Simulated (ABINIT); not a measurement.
# TlBr (Pm-3m): G0W0 in ABINIT against the exchange cutoff, part 2 of 2

How does the gap of TlBr (Pm-3m) converge in the exchange cutoff?

ABINIT 10.8.3; PBE and many-body steps on it, plane waves. Known limits of the many-body steps: not at the basis limit; exchange with frozen shells missing; no spin-orbit coupling; coarse k mesh.

So far. Step 2 (Screening, 4×4×4 mesh, 153 bands, screening to 195.9 eV): Local fields lower ε∞ by 15 %. On a Γ-centred mesh this coarse the value itself is usually too large, while a short band sum pulls it down.

**5. 10.8 Ha**

Level of this step: G0W0 on PBE, plane waves, norm-conserving pseudopotentials (ABINIT).

The self-energy is evaluated for the states that the input lists, and the levels follow from it, in one-shot runs by the linearised quasiparticle equation.

Input file run.abi:

```
acell 3*1.0 Angstrom
rprim 
  3.980000000000 0.000000000000 0.000000000000
  0.000000000000 3.980000000000 0.000000000000
  0.000000000000 0.000000000000 3.980000000000
ntypat 2
znucl 81 35
natom 2
typat 1 2
xred 
  0.000000000000 0.000000000000 0.000000000000
  0.500000000000 0.500000000000 0.500000000000
pp_dirpath "pseudos"
pseudos "Tl.upf, Br.upf"
ecut 27
ngkpt 4 4 4
nshiftk 1
shiftk 0 0 0
kptopt 1
chksymbreak 0
istwfk *1
occopt 1
irdwfk 1
optdriver 4
nband 153
gwcalctyp 0
ecutsigx 10.8
symsigma 1
nkptgw 2
kptgw 
  0.5000000000 0.0000000000 0.0000000000
  0.0000000000 0.0000000000 0.0000000000
bdgw 
  8 13
  8 12
ecuteps 7.2
irdscr 1
ppmodel 1
indata_prefix "in"
outdata_prefix "out"
tmpdata_prefix "tmp"
```

The run is started by

```console
> OMP_NUM_THREADS=1 mpirun -n 4 abinit run.abi > log
```

What it wrote:

```text
.Version 10.8.3 of ABINIT. v10.8.2 released Aug 2026.

 Symmetries : space group Pm -3 m (#221); Bravais cP (primitive cubic)
[... echo of the input left out ...]
== DATASET  1 ==================================================================
-   mpi_nproc: 4, omp_nthreads: 1 (-1 if OMP is not activated)

--- !DatasetInfo
iteration_state: {dtset: 1, }
dimensions: {natom: 2, nkpt: 10, mband: 153, nsppol: 1, nspinor: 1, nspden: 1, mpw: 2897, }
cutoff_energies: {ecut:  27.0, pawecutdg:  -1.0, }
[...]
Band     E0 <VxcDFT>   SigX SigC(E0)      Z dSigC/dE  Sig(E)    E-E0       E
[...]
11   9.211  -8.096  -3.602  -3.992   0.818  -0.222  -7.686   0.410   9.621
       12   9.211  -8.096  -3.602  -3.992   0.818  -0.222  -7.686   0.410   9.621

== END DATASET(S) ==============================================================
================================================================================

 -outvars: echo values of variables after computation  --------
           etotal      0.0000000000E+00
            nband         153
             nkpt          10
          spgroup         221
 [... the other variables as echoed above ...]

 Calculation completed.
```

Wall time 40 s (4 MPI ranks of AMD EPYC 7R13 (Zen 3), shared host); peak memory 1.3 GiB.

This step gave:

- G0W0 gap on the points computed: 2.83 eV
- starting gap on the mesh: 1.863 eV
- k of the valence top: 0.5, 0, 0
- k of the conduction bottom: 0.5, 0, 0
- least direct G0W0 gap on the computed points: 2.83 eV

The gap on the mesh goes from 1.86 eV to 2.83 eV, a correction of +0.97 eV.

**6. 18.9 Ha**

Edit run.abi of step 5 so:

```diff
@@ -26,3 +26,3 @@
 gwcalctyp 0
-ecutsigx 10.8
+ecutsigx 18.9
 symsigma 1
```

What it wrote:

```text
.Version 10.8.3 of ABINIT. v10.8.2 released Aug 2026.

 Symmetries : space group Pm -3 m (#221); Bravais cP (primitive cubic)
[... echo of the input left out ...]
== DATASET  1 ==================================================================
-   mpi_nproc: 4, omp_nthreads: 1 (-1 if OMP is not activated)

--- !DatasetInfo
iteration_state: {dtset: 1, }
dimensions: {natom: 2, nkpt: 10, mband: 153, nsppol: 1, nspinor: 1, nspden: 1, mpw: 2897, }
cutoff_energies: {ecut:  27.0, pawecutdg:  -1.0, }
[...]
Band     E0 <VxcDFT>   SigX SigC(E0)      Z dSigC/dE  Sig(E)    E-E0       E
[...]
11   9.211  -8.096  -3.643  -3.992   0.818  -0.222  -7.719   0.377   9.587
       12   9.211  -8.096  -3.643  -3.992   0.818  -0.222  -7.719   0.377   9.587

== END DATASET(S) ==============================================================
================================================================================

 -outvars: echo values of variables after computation  --------
           etotal      0.0000000000E+00
            nband         153
             nkpt          10
          spgroup         221
 [... the other variables as echoed above ...]

 Calculation completed.
```

The job ended after 40 s (4 MPI ranks; peak memory 1.3 GiB).

This step gave:

* G0W0 gap on the points computed: 2.83 eV
* starting gap on the mesh: 1.863 eV
* k of the valence top: 0.5, 0, 0
* k of the conduction bottom: 0.5, 0, 0
* least direct G0W0 gap on the computed points: 2.83 eV

Against the run before, the gap moves by +0.000 eV.

**7. 27 Ha**

Edit run.abi of step 6 so:

```diff
@@ -26,3 +26,3 @@
 gwcalctyp 0
-ecutsigx 18.9
+ecutsigx 27
 symsigma 1
```

What it wrote:

```text
.Version 10.8.3 of ABINIT. v10.8.2 released Aug 2026.

 Symmetries : space group Pm -3 m (#221); Bravais cP (primitive cubic)
[... echo of the input left out ...]
== DATASET  1 ==================================================================
-   mpi_nproc: 4, omp_nthreads: 1 (-1 if OMP is not activated)

--- !DatasetInfo
iteration_state: {dtset: 1, }
dimensions: {natom: 2, nkpt: 10, mband: 153, nsppol: 1, nspinor: 1, nspden: 1, mpw: 2897, }
cutoff_energies: {ecut:  27.0, pawecutdg:  -1.0, }
[...]
Band     E0 <VxcDFT>   SigX SigC(E0)      Z dSigC/dE  Sig(E)    E-E0       E
[...]
11   9.211  -8.096  -3.650  -3.992   0.818  -0.222  -7.725   0.371   9.582
       12   9.211  -8.096  -3.650  -3.992   0.818  -0.222  -7.725   0.371   9.582

== END DATASET(S) ==============================================================
================================================================================

 -outvars: echo values of variables after computation  --------
           etotal      0.0000000000E+00
            nband         153
             nkpt          10
          spgroup         221
 [... the other variables as echoed above ...]

 Calculation completed.
```

Elapsed: 40 s, on 4 MPI ranks; peak memory 1.3 GiB.

This step gave:

```yaml
g0w0_gap_on_the_points_computed: 2.83 eV
starting_gap_on_the_mesh: 1.863 eV
k_of_the_valence_top: 0.5, 0, 0
k_of_the_conduction_bottom: 0.5, 0, 0
least_direct_g0w0_gap_on_the_computed_points: 2.83 eV
```

Against the run before, the gap moves by +0.000 eV.

**8. The runs together**

Times are wall times on 4 MPI ranks of AMD EPYC 7R13 (Zen 3), shared host, good to a factor of about two. A run's time includes the screening step that it read.

| run | mesh | bands | screening cutoff (eV) | DFT gap (eV) | gap on the mesh (eV) | direct (eV) | ε∞ used | time |
| --- | --- | --- | --- | --- | --- | --- | --- | --- |
| 2.7 Ha | 4×4×4 | 153 | 195.9 | 1.863 | 2.209 | 2.209 | 6.53 | 45 s |
| 5.4 Ha | 4×4×4 | 153 | 195.9 | 1.863 | 2.789 | 2.789 | 6.53 | 58 s |
| 10.8 Ha | 4×4×4 | 153 | 195.9 | 1.863 | 2.830 | 2.830 | 6.53 | 79 s |
| 18.9 Ha | 4×4×4 | 153 | 195.9 | 1.863 | 2.830 | 2.830 | 6.53 | 80 s |
| 27 Ha | 4×4×4 | 153 | 195.9 | 1.863 | 2.830 | 2.830 | 6.53 | 80 s |

**9. Outcome**

| Quantity | Value |
| --- | --- |
| 2.7 Ha | 2.209 eV |
| 5.4 Ha | 2.789 eV |
| 10.8 Ha | 2.830 eV |
| 18.9 Ha | 2.830 eV |
| 27 Ha | 2.830 eV |
| known limits | not at the basis limit; exchange with frozen shells missing; no spin-orbit coupling; coarse k mesh |

In words: The setting moved: exchange cutoff. From 2.7 Ha to 27 Ha the gap moves by +0.62 eV. It holds to 0.03 eV from 10.8 Ha on. Bands and screening cutoff are coupled, so a series along one setting does not show full convergence. Below the screening cutoff the correlation part is cut too. Bands and cutoff are finite, so the gap is not at the basis limit. The miss can reach some tenths of an eV and take either sign; the mesh is an error of its own. In the G0W0 runs levels were corrected at 2 k points alone, so a gap called «on the mesh» is the least over those, and an edge elsewhere would be missed. The 4×4×4 mesh is coarse for this cell, which bears on the long-range parts of exchange and screening. Where an edge is built on 6p states of lead, bismuth or thallium, scalar-relativistic gaps usually stand too wide, by a few tenths to over one eV. The norm-conserving file of at least one element keeps a d shell over frozen s and p shells of the same row. Exchange with those shells is missing from the self-energy, an error of 0.3 to 0.9 eV in cases checked, whose sign depends on which edge lies on those atoms. The many-body steps are scalar-relativistic: spin-orbit coupling is not in them.

[Paths, hosts, dates, memory and timing lines, banners, echoed tables and standing remarks are left out of the program output.]

[Logs are printed without paths, hosts, clocks, repeated set-up lines and the standing remarks that a program may print on its own settings, such as how far it seeks lower states.]

[Runs of the session that timed out or met a known fault of the program may be left out.]

[Hosts, paths, dates, database ids (printed as entryN), source tags and the programs' standing remarks are cut or masked in the printed files.]

[G0W0 gaps are taken among the corrected bands and points alone; a level outside them can change the order at an edge.]

[Where the unnamed code stands beside ABINIT at settings called matched, ABINIT's density can come from a denser mesh and the files from another edition; pairs whose starting gaps differed by over 0.03 eV were left out, so agreement reads better than it is.]
